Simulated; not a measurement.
# Angle-resolved view of monolayer H-MoTe2, strain +1 %

How far below the vacuum do the levels of monolayer H-MoTe2, strain +1 % lie, and where along the normal do they sit? Spin–orbit coupling is left out of the bands unless a step names it.

Main program and level: unnamed code; DFT, PBEsol, plane-wave PAW, scalar-relativistic; PAW set soft_1.

### Step 1. The starting structure

The structure is hexagonal, space group P6_3/mmc (No. 194). The conventional cell has a = 3.518 Å, b = 3.518 Å, c = 13.974 Å, α = 90.00°, β = 90.00°, γ = 120.00°. Nearest to Te lie 3 Mo at 2.72 Å. Mo has 6 Te at 2.72 Å nearest. Farther neighbours and most contacts between anions are not listed.

### Step 2. The crystal that the slab is cut from

The crystal itself, as given and without relaxation, is the reference for what the surface changes.

Input file input.yaml:

```yaml
crystal:
  lattice:
    - [3.5182, 0.0, 0.0]
    - [-1.7591, 3.0468505756, 0.0]
    - [0.0, 0.0, 13.9736]
  atoms:
    - { symbol: Te, position: [0.6666666667, 0.3333333333, 0.379] }
    - { symbol: Te, position: [0.3333333333, 0.6666666667, 0.879] }
    - { symbol: Te, position: [0.6666666667, 0.3333333333, 0.121] }
    - { symbol: Te, position: [0.3333333333, 0.6666666667, 0.621] }
    - { symbol: Mo, position: [0.6666666667, 0.3333333333, 0.75] }
    - { symbol: Mo, position: [0.3333333333, 0.6666666667, 0.25] }
kpoints:
  mp_grid: { grid: [12, 12, 2] }
scf:
  occupations: { method: fermi_dirac, width: 0.02 }
  n_extra_bands: 12
hamiltonian:
  xc: pbesol
  pseudopotentials: { kind: paw, paw: { folder: soft_1 }, xc_functional: pbe }
output:
  forces: true
  stress: true
  dos:
    projected: true
    de: 0.05
    e_range: [-30, 12]
    nscf_kmesh: { grid: [12, 12, 4] }
```

The run is started by

```console
dft run input.yaml --threads 4 --pin off --max-ram 11264MiB --backend cpu --events-out ev --progress --plain --runs-dir out
```

Numbers of over 12 decimals in the logs are rounded to 6 here.

What it wrote:

```text
scf.n_extra_bands = 12 over 46 filled bands (N_el = 92.0): the run solves 58 bands
Engine: dft, aarch64-unknown-linux-gnu
Pseudopotentials: kind: paw
Pseudopotential: Te, paw, valence charge 16, recommended cutoff 420 eV (normal), soft_1/Te.paw
Pseudopotential: Mo, paw, valence charge 14, recommended cutoff 420 eV (normal), soft_1/Mo.paw
Functional definition: PBEsol
  exchange = pbesol_x
  correlation = pbesol_c
Crystal: 6 atoms, lattice volume = 149.789 Å³
Basis set: ecut = 420 eV, 2909 PW (Γ), exchange–correlation on 48×48×192 points (8 copies of the dense FFT grid, shifted against one another)
Bands: 58, of which v1, the nominal top of the filled ones, is band 46 counted from 1 (45 counted from 0)
Symmetry: 24 space group operations
Space group: P63/mmc (ITA 194), of the structure as read, at distance tolerance 5.3e-5 Å
k-points: 38 of 288
Non-local potential: Te, projectors of the file, l = 0: 2, l = 1: 2, l = 2: 2, l = 3: 1
Non-local potential: Mo, projectors of the file, l = 0: 3, l = 1: 2, l = 2: 2, l = 3: 1
PAW form: soft (Blöchl's): semilocal exchange-correlation on the pseudo side does not see the compensation charge
PAW frozen core: Te, regenerated for the run's functional, and the local potential with it (the file was generated under x = pbe(κ = 0.804, μ = 0.219515), c = pbe(β = 0.066725))
PAW frozen core: Mo, regenerated for the run's functional, and the local potential with it (the file was generated under x = pbe(κ = 0.804, μ = 0.219515), c = pbe(β = 0.066725))
PAW one-centre angular grid: Te, 590 points (default); XC on 64 Gauss nodes
PAW one-centre angular grid: Mo, 590 points (default); XC on 64 Gauss nodes
Initial density: superposition of atomic densities (chi_scale 0.1, normalization cell, long waves kept (reshape's long-wave potential 0.01 eV rms))
Initial wavefunctions: pseudopotential atomic-orbital guess
Functional: x = pbesol(κ = 0.804, μ = 0.123457), c = pbesol(β = 0.046)
SCF iter   1: F=—  HF=-37404.791636 eV  |F-HF|=—  |Δ(HF+E_count)|=         —  Δρ=5.69e-2  dr2=7.02e0  ethr=3.10e-3  ⟨swp⟩=7.3  Hψ=8898  notcnv=0  defer=3
preconditioner: auto → Resta (q_TF=auto, 2.515 Å⁻¹)  ε∞=5.6  [insulator: Δε(μ)=0.733 eV  Ē_g=8.450 eV  σ=0.020 eV  W_gap=1.00  n_scr=52 (ndim 8)  ℏωp=18.2 eV  f_vac=0.007  D(μ)=0.00/eV (n_scr^D=0)  ε∞_Penn≈5.6]
SCF iter   2: F=—  HF=-37403.538799 eV  |F-HF|=—  |Δ(HF+E_count)|=    1.25e0  Δρ=2.99e-2  dr2=1.84e0  ethr=3.10e-3  ⟨swp⟩=2.0  Hψ=3127  notcnv=0  defer=181
SCF iter   3: F=—  HF=-37403.127608 eV  |F-HF|=—  |Δ(HF+E_count)|=   4.11e-1  Δρ=3.93e-3  dr2=2.09e-2  ethr=2.00e-3  ⟨swp⟩=2.2  Hψ=2871  notcnv=0  defer=181
SCF iter   4: F=—  HF=-37403.126906 eV  |F-HF|=—  |Δ(HF+E_count)|=   7.02e-4  Δρ=1.19e-3  dr2=3.53e-3  ethr=2.27e-5  ⟨swp⟩=2.1  Hψ=3554  notcnv=0  defer=181
SCF iter   5: F=—  HF=-37403.126557 eV  |F-HF|=—  |Δ(HF+E_count)|=   3.49e-4  Δρ=2.74e-4  dr2=2.05e-4  ethr=3.84e-6  ⟨swp⟩=2.0  Hψ=2696  notcnv=0  defer=181
SCF iter   6: F=—  HF=-37403.126593 eV  |F-HF|=—  |Δ(HF+E_count)|=   3.59e-5  Δρ=1.19e-4  dr2=3.89e-5  ethr=2.23e-7  ⟨swp⟩=2.0  Hψ=2474  notcnv=0  defer=181
SCF iter   7: F=—  HF=-37403.126618 eV  |F-HF|=—  |Δ(HF+E_count)|=   2.51e-5  Δρ=2.13e-5  dr2=8.88e-7  ethr=4.23e-8  ⟨swp⟩=2.0  Hψ=2595  notcnv=0  defer=181
SCF iter   8: F=—  HF=-37403.126618 eV  |F-HF|=—  |Δ(HF+E_count)|=   3.84e-7  Δρ=8.18e-6  dr2=1.38e-7  ethr=1.09e-10  ⟨swp⟩=13.5  Hψ=11633  notcnv=0
SCF iter   9: F=-37403.126618 eV  HF=-37403.126618 eV  |F-HF|=3.43e-9  |Δ(HF+E_count)|=   1.39e-8  Δρ=1.89e-6  dr2=4.75e-9  ethr=1.09e-10  ⟨swp⟩=4.3  Hψ=7022  notcnv=0
SCF 1 converged in 9 iterations: F = -37403.126618 eV  dr2 = 4.75e-9
  greatest PAW one-centre occupation: 0.998 electrons in one spin orbital (limit 2), on the Mo atom at site 5 (counted from 0), in its partial waves of l = 0
NSCF: frozen V_eff on 57 k-points
SCF converged after 9 iterations
Free energy (F): -37403.126618 eV
Harris-Foulkes:  -37403.126618 eV  (|F-HF|=3.43e-9)
Internal energy: -37403.126618 eV  (E = F + TS)
E sigma→0 (E₀):  -37403.126618 eV
Fermi energy:    12.659899 eV
--- Per-component energies (eV) ---
  E_band       = -1155.086597
  E_kinetic    = 1537.545752
  E_local      = -8849.117093  (includes V_loc(G=0)·N_el)
  E_nonlocal   = 578.100782
  E_hartree    = 4168.536487
  E_xc         = -837.304365
  E_vxc        = -847.223346  (∫ρ·V_xc dr)
  E_paw        = -24686.184854  (= ΣΔE_a)
  E_vpaw       = -1911.469453  (= ΣTr[D̂ρ^β])
  E_aug_tail   = 0.000443  (compensation charges beyond the density's cutoff)
  E_ewald      = -9316.621616
  E_core_change = 1.917845  (= ΣΔE_core)
  E_smearing   = -0.000000  (= −TS)
  E_closure    = 0.000000  (closes the sum)
  Σ components = -37403.126618   (vs F -37403.126618, Δ=0.00e0)
--- Forces (eV/Å), atoms counted from 1 ---
  atom   1  Te    -0.00000000    -0.00000000    -0.09072149
  atom   2  Te     0.00000000     0.00000000    -0.09072149
  atom   3  Te     0.00000000    -0.00000000     0.09072149
  atom   4  Te     0.00000000     0.00000000     0.09072149
  atom   5  Mo    -0.00000000    -0.00000000     0.00000000
  atom   6  Mo     0.00000000     0.00000000     0.00000000
  max |Σ_I F_I| component: 2.31e-17 eV/Å
--- Stress (GPa, compression-positive) ---
       -1.308867       0.000000       0.000000
       -0.000000      -1.308867       0.000000
        0.000000       0.000000      -0.685807
  P = ⅓ Tr σ = -1.1012 GPa (-11.012 kbar)
--- Band table (eV; the first three rows and the last of 38) ---
  k-point 0: bands = [... 42 lower, 11.2990, 11.2990, 11.9970, 12.3142, 15.2195, 15.2195, 15.3519, 15.3519, ... 8 higher]
  k-point 1: bands = [... 42 lower, 11.2814, 11.2814, 12.2344, 12.2344, 15.2571, 15.2571, 15.2571, 15.2571, ... 8 higher]
  k-point 2: bands = [... 42 lower, 11.2752, 11.2754, 12.1892, 12.2133, 14.8525, 14.9593, 14.9991, 15.1238, ... 8 higher]
  k-point 37: bands = [... 42 lower, 10.3250, 10.3250, 12.0903, 12.0903, 13.2839, 13.2839, 13.9214, 13.9214, ... 8 higher]
```

Elapsed: 12 s, on 4 threads of Arm Neoverse V1, shared host; peak memory 0.61 GiB.

This step gave:

```
free energy                                    : -37403.1266 eV
Fermi energy                                   : 12.66 eV
symmetry operations                            : 24
pressure                                       : -1.101 GPa
gap on the k-mesh                              : 0.7373 eV
zero of energy                                 : valence-band maximum
share of occupied states in no projected shell : 0.0114 of the occupied states in the window
```

Recipe: projected DOS times atomic cross section and asymmetry factor (linear light, 0° from the polarisation), occupied states only, Fermi edge at 20 K, a Lorentzian width of 0.1 eV growing by 0.05 eV per eV of binding energy, and a resolution of 0.2 eV. Curves are cut 10 eV under the photon energy, above any shell that the free atom's threshold puts out of reach, or at the lower edge of the window: 11.2 eV at 21.2 eV, 14.5 eV at 40.8 eV, 14.5 eV at 1486.7 eV and 14.5 eV at 5414.7 eV. Matrix elements of the solid and inelastic losses aren't modelled, nor non-dipole terms, which matter above 3 keV.

Share of each shell in the spectrum's area (%), by photon energy:

```tsv
shell	21.2 eV	40.8 eV	1486.7 eV	5414.7 eV
Te 5s	0.2	2.5	27.0	46.1
Te 5p	46.3	13.3	40.5	45.4
Mo 5s	0.0	0.2	1.1	1.8
Mo 4d	53.4	83.9	30.9	6.4
```

### Step 3. Relaxing the atoms

System of this step: Te2Mo. The cell holds 3 atoms: 2 Te and 1 Mo. Its edges and angles: a = 3.553 Å, b = 3.553 Å, c = 18.605 Å, α = 90.0°, β = 90.0°, γ = 120.0°. It derives from Te2Mo. How the cell was made: sheets cut from a layered crystal; 1 sheet; biaxial strain (%): 1. Regions: L1, 1 atom (1 Te); L2, 1 atom (1 Mo); L3, 1 atom (1 Te). Vacuum lies along c.

The cut or typed positions aren't at rest, and spectra shift with geometry, so the relaxation comes first. A dispersion term is on.

Input file input.yaml:

```yaml
crystal:
  lattice:
    - [3.553382, 0.0, 0.0]
    - [-1.776691, 3.0773190818, 0.0]
    - [0.0, 0.0, 18.6051888]
  atoms:
    - { symbol: Te, position: [0.666666667, 0.333333333, 0.596886649] }
    - { symbol: Mo, position: [0.333333333, 0.666666667, 0.5] }
    - { symbol: Te, position: [0.666666667, 0.333333333, 0.403113351] }
kpoints:
  mp_grid: { grid: [6, 6, 1] }
scf:
  occupations: { method: fermi_dirac, width: 0.02 }
  n_extra_bands: 8
hamiltonian:
  xc: pbesol
  pseudopotentials: { kind: paw, paw: { folder: soft_1 }, xc_functional: pbe }
  dispersion: d3bj
output:
  forces: true
  write_potential: true
  volumetric_format: []
relax:
  f_tol: 0.03
  max_steps: 45
```

What it wrote:

```text
[...]
Crystal: 3 atoms, lattice volume = 203.446 Å³
Basis set: ecut = 420 eV, 3945 PW (Γ), exchange–correlation on 48×48×250 points (8 copies of the dense FFT grid, shifted against one another)
Bands: 31, of which v1, the nominal top of the filled ones, is band 23 counted from 1 (22 counted from 0)
Symmetry: 12 space group operations
[...]
k-points: 7 of 36 (time reversal used)
[...]
SCF iter   1: F=—  HF=-18703.243574 eV  |F-HF|=—  |Δ(HF+E_count)|=         —  Δρ=3.19e-2  dr2=2.88e0  ethr=3.10e-3  ⟨swp⟩=10.6  Hψ=1203  notcnv=0
[...]
SCF iter   7: F=-18702.470879 eV  HF=-18702.470877 eV  |F-HF|=2.12e-6  |Δ(HF+E_count)|=   3.50e-6  Δρ=2.53e-5  dr2=2.51e-6  ethr=4.89e-8  ⟨swp⟩=11.9  Hψ=1749  notcnv=0
SCF 1 converged in 7 iterations: F = -18702.470879 eV  dr2 = 2.51e-6
[...]
relax step   1: F+E_penalty+E_count = -18702.47087913 eV  Δ(F+E_penalty+E_count) = +0.000e0 eV  max|allowed force component| = 3.882e-1 eV/Å  Δτ_max = 0.0000 Å  (7 SCF iters, dr2 threshold 2.25e-5 eV, accepted)
[...]
iter 1 solved again at ethr=1.69e-4 eV; its pass at ethr=3.10e-3 eV (dr2=7.80e-2 eV) is discarded
[...]
SCF iter   5: F=-18702.388592 eV  HF=-18702.388588 eV  |F-HF|=3.92e-6  |Δ(HF+E_count)|=   4.35e-7  Δρ=5.84e-5  dr2=7.65e-6  ethr=2.05e-8  ⟨swp⟩=11.4  Hψ=1821  notcnv=0
SCF 2 converged in 5 iterations: F = -18702.388592 eV  dr2 = 7.65e-6
[...]
relax step   2: F+E_penalty+E_count = -18702.38859187 eV  Δ(F+E_penalty+E_count) = +8.229e-2 eV  max|allowed force component| = 1.242e0 eV/Å  Δτ_max = 0.1059 Å  (5 SCF iters, dr2 threshold 9.42e-6 eV, rejected (line search))
SCF iter   1: F=—  HF=-18702.488807 eV  |F-HF|=—  |Δ(HF+E_count)|=         —  Δρ=3.84e-3  dr2=4.97e-2  ethr=1.01e-3  ⟨swp⟩=5.3  Hψ=575  notcnv=0  defer=20
[...]
SCF iter   7: F=-18702.481828 eV  HF=-18702.481828 eV  |F-HF|=9.15e-9  |Δ(HF+E_count)|=   7.65e-7  Δρ=5.89e-6  dr2=9.98e-8  ethr=2.17e-10  ⟨swp⟩=9.9  Hψ=1577  notcnv=0
SCF 3 converged in 7 iterations: F = -18702.481828 eV  dr2 = 9.98e-8
relax step   3: F+E_penalty+E_count = -18702.48182779 eV  Δ(F+E_penalty+E_count) = -1.095e-2 eV  max|allowed force component| = 3.533e-2 eV/Å  Δτ_max = 0.0256 Å  (7 SCF iters, accepted)
SCF iter   1: F=—  HF=-18702.481961 eV  |F-HF|=—  |Δ(HF+E_count)|=         —  Δρ=1.26e-4  dr2=5.24e-5  ethr=1.12e-6  ⟨swp⟩=2.6  Hψ=429  notcnv=0  defer=24
[...]
SCF iter   5: F=-18702.481914 eV  HF=-18702.481914 eV  |F-HF|=8.59e-10  |Δ(HF+E_count)|=   1.23e-8  Δρ=1.48e-6  dr2=5.23e-9  ethr=2.17e-10  ⟨swp⟩=11.1  Hψ=1376  notcnv=0
SCF 4 converged in 5 iterations: F = -18702.481914 eV  dr2 = 5.23e-9
relax step   4: F+E_penalty+E_count = -18702.48191444 eV  Δ(F+E_penalty+E_count) = -8.665e-5 eV  max|allowed force component| = 1.746e-3 eV/Å  Δτ_max = 0.0026 Å  (5 SCF iters, accepted)
NSCF: frozen V_eff on 7 k-points
the band table was solved once a step of the walk had ended and its energy, with any forces and stress, was formed, with the checks that follow a solve (1391 applications of the Hamiltonian). They found nothing against the state; the energy, forces and stress were not computed again (output.eigenvalues in the input reference)
WARN: The output density's exchange-correlation potential varies sharply where the density is thin. Do not read a vacuum level from v_tot or v_xc, or from such a field of the output density. On a cell that repeats whose density bears no net charge and no dipole along the vacuum's axis use v_es (v_loc + v_h of the components); under efield.dipole_correction with no amplitude use v_es + v_field, which holds any externa [...]
SCF converged after 5 iterations
Free energy (F): -18702.481914 eV
[...]
Internal energy: -18702.481914 eV  (E = F + TS)
E sigma→0 (E₀):  -18702.481914 eV
Fermi energy:    1.818079 eV
[...]
--- Forces (eV/Å), atoms counted from 1 ---
  atom   1  Te    -0.00000000     0.00000000     0.00174564
  atom   2  Mo     0.00000000    -0.00000000     0.00000000
  atom   3  Te    -0.00000000     0.00000000    -0.00174564
  max |Σ_I F_I| component: 3.70e-17 eV/Å
--- Band table (eV; the first three rows and the last of 7) ---
  k-point 0: bands = [... 19 lower, -0.2807, 0.3777, 0.3777, 0.9437, 4.4095, 4.4095, 4.7255, 4.7255, ... 4 higher]
  k-point 1: bands = [... 19 lower, -0.1372, -0.0612, 0.5516, 0.8242, 3.3544, 3.5336, 4.0341, 4.7001, ... 4 higher]
  k-point 2: bands = [... 19 lower, -0.7466, -0.0279, 0.3653, 0.5506, 2.8524, 3.0705, 4.0368, 5.0180, ... 4 higher]
  k-point 6: bands = [... 19 lower, -1.6297, -1.5687, -0.3343, 1.2969, 2.3392, 3.3047, 3.8798, 5.4424, ... 4 higher]
--- Relaxed structure (4 steps of the walk, 3 accepted, 0 SCFs on fresh bases) ---
  F+E_penalty+E_count = -18702.48191444 eV   max|allowed force component| = 1.746e-3 eV/Å
  atoms:
    - { symbol: Te, position: [0.666667, 0.333333, 0.595371] }
    - { symbol: Mo, position: [0.333333, 0.666667, 0.5] }
    - { symbol: Te, position: [0.666667, 0.333333, 0.404629] }
```

Wall time 3.8 s (4 threads); peak memory 0.48 GiB; 14 s of CPU time.

The steps of the relaxation:

```tsv
step	energy less that of the first step (eV)	largest force component (eV/Å)
1	0.0000	0.3882
2	0.0823	1.2422
3	-0.0109	0.0353
4	-0.0110	0.0017
```

Relaxation step 2 was tried and not accepted.

Forces are held to the 12 operations that the run works with; a distortion that breaks them can't arise in this run.

The atoms that moved most (Å):

```tsv
atom	dx	dy	dz	length
Te3	0.000	0.000	0.028	0.028
Te1	0.000	0.000	-0.028	0.028
```

The relaxed structure:

```xyz
3
Lattice="3.5534 0.0000 0.0000 -1.7767 3.0773 0.0000 0.0000 0.0000 18.6052" Properties=species:S:1:pos:R:3
Te    1.7767    1.0258   11.0770
Mo    0.0000    2.0515    9.3026
Te    1.7767    1.0258    7.5282
```

A gap read on the k-mesh alone can miss the band edges.

This step gave:

```
free energy                                                         : -18702.4819 eV
Fermi energy                                                        : 1.818 eV
symmetry operations                                                 : 12
gap on the k-mesh                                                   : 1.042 eV
ionisation potential, upper face                                    : 5.016 eV
upper vacuum level less the lowest empty level (Kohn–Sham affinity) : 3.973 eV
ionisation potential, lower face                                    : 5.016 eV
```

The relaxation ends 3.7 meV an atom lower, with a largest force component of 0.0017 eV/Å.

### Step 4. Layer-resolved bands, DOS and potential

The main run: bands along the zone's path, the projected DOS and the planar potential.

Input file input.yaml:

```yaml
crystal:
  lattice:
    - [3.5533820003, 0.0, 0.0]
    - [-1.7766910001, 3.0773190816, 0.0]
    - [0.0, 0.0, 18.6051888]
  atoms:
    - { symbol: Te, position: [0.6666666667, 0.3333333333, 0.5953707219] }
    - { symbol: Mo, position: [0.3333333333, 0.6666666667, 0.5] }
    - { symbol: Te, position: [0.6666666667, 0.3333333333, 0.4046292781] }
kpoints:
  mp_grid: { grid: [12, 12, 1] }
scf:
  occupations: { method: fermi_dirac, width: 0.02 }
  n_extra_bands: 8
hamiltonian:
  xc: pbesol
  pseudopotentials: { kind: paw, paw: { folder: soft_1 }, xc_functional: pbe }
output:
  forces: true
  write_potential: true
  volumetric_format: []
  dos:
    projected: true
    de: 0.05
    e_range: [-30, 12]
    method: { smearing: { sigma: 0.12, scheme: gaussian } }
  eigenstates:
    kpoints:
      - [0.33333333, 0.33333333, 0.0]
      - [0.31666667, 0.31666667, 0.0]
      - [0.3, 0.3, 0.0]
      - [0.28333333, 0.28333333, 0.0]
      - [0.26666667, 0.26666667, 0.0]
      - [0.25, 0.25, 0.0]
      # [... 40 more points ...]
      - [0.36666667, 0.26666667, 0.0]
      - [0.35, 0.3, 0.0]
    e_range: [-8.0, 6.0]
    unfold:
      supercell_matrix: [[1, 0, 0], [0, 1, 0], [0, 0, 1]]
      layers:
        axis: 3
        edges: [0.189636, 0.428472, 0.467751, 0.532249, 0.571528, 0.810364]
```

What it wrote:

```text
[...]
Crystal: 3 atoms, lattice volume = 203.446 Å³
Basis set: ecut = 420 eV, 3945 PW (Γ), exchange–correlation on 48×48×250 points (8 copies of the dense FFT grid, shifted against one another)
Bands: 31, of which v1, the nominal top of the filled ones, is band 23 counted from 1 (22 counted from 0)
Symmetry: 12 space group operations
[...]
k-points: 19 of 144 (time reversal used)
[...]
SCF iter   1: F=—  HF=-18702.206275 eV  |F-HF|=—  |Δ(HF+E_count)|=         —  Δρ=3.15e-2  dr2=2.74e0  ethr=3.10e-3  ⟨swp⟩=11.2  Hψ=3459  notcnv=0
[...]
SCF iter   9: F=-18701.462484 eV  HF=-18701.462484 eV  |F-HF|=3.10e-9  |Δ(HF+E_count)|=   1.65e-7  Δρ=1.14e-6  dr2=2.98e-9  ethr=2.17e-10  ⟨swp⟩=20.6  Hψ=5172  notcnv=0
SCF 1 converged in 9 iterations: F = -18701.462484 eV  dr2 = 2.98e-9
[...]
SCF converged after 9 iterations
Free energy (F): -18701.462484 eV
[...]
Internal energy: -18701.462484 eV  (E = F + TS)
E sigma→0 (E₀):  -18701.462484 eV
Fermi energy:    1.818823 eV
[...]
--- Forces (eV/Å), atoms counted from 1 ---
  atom   1  Te     0.00000000    -0.00000000     0.07647521
  atom   2  Mo    -0.00000000     0.00000000    -0.00000000
  atom   3  Te     0.00000000    -0.00000000    -0.07647521
  max |Σ_I F_I| component: 3.70e-17 eV/Å
--- Band table (eV; the first three rows and the last of 19) ---
  k-point 0: bands = [... 19 lower, -0.2806, 0.3790, 0.3790, 0.9450, 4.4101, 4.4101, 4.7255, 4.7255, ... 4 higher]
  k-point 1: bands = [... 19 lower, -0.3604, 0.2518, 0.5248, 0.9293, 4.0242, 4.1805, 4.5003, 4.5166, ... 4 higher]
  k-point 2: bands = [... 19 lower, -0.1372, -0.0601, 0.5520, 0.8254, 3.3544, 3.5343, 4.0341, 4.7007, ... 4 higher]
  k-point 18: bands = [... 19 lower, -1.6297, -1.5682, -0.3339, 1.2966, 2.3409, 3.3055, 3.8794, 5.4434, ... 4 higher]
```

Wall time 11 s (4 threads); peak memory 0.57 GiB; 43 s of CPU time.

Numbers from this step:

```yaml
free_energy: -18701.4625 eV
fermi_energy: 1.819 eV
gap_on_the_k_mesh: 1.044 eV
share_of_occupied_states_in_no_projected_shell: 0.0113 of the occupied states in the window
upper_vacuum_level_less_the_lowest_empty_level_kohn_sham_affinity: 3.971 eV
```

(Continued in part 2 of 3.)

[Logs are printed without paths, hosts, clocks, repeated set-up lines and the standing remarks that a program may print on its own settings, such as how far it seeks lower states.]

[Hosts, paths, dates, database ids (printed as entryN), source tags and the programs' standing remarks are cut or masked in the printed files.]

[Maps of the electrostatic potential energy from the program leave out the sawtooth potential of an applied field or a dipole correction, so their vacuum need not be flat; work functions include it.]
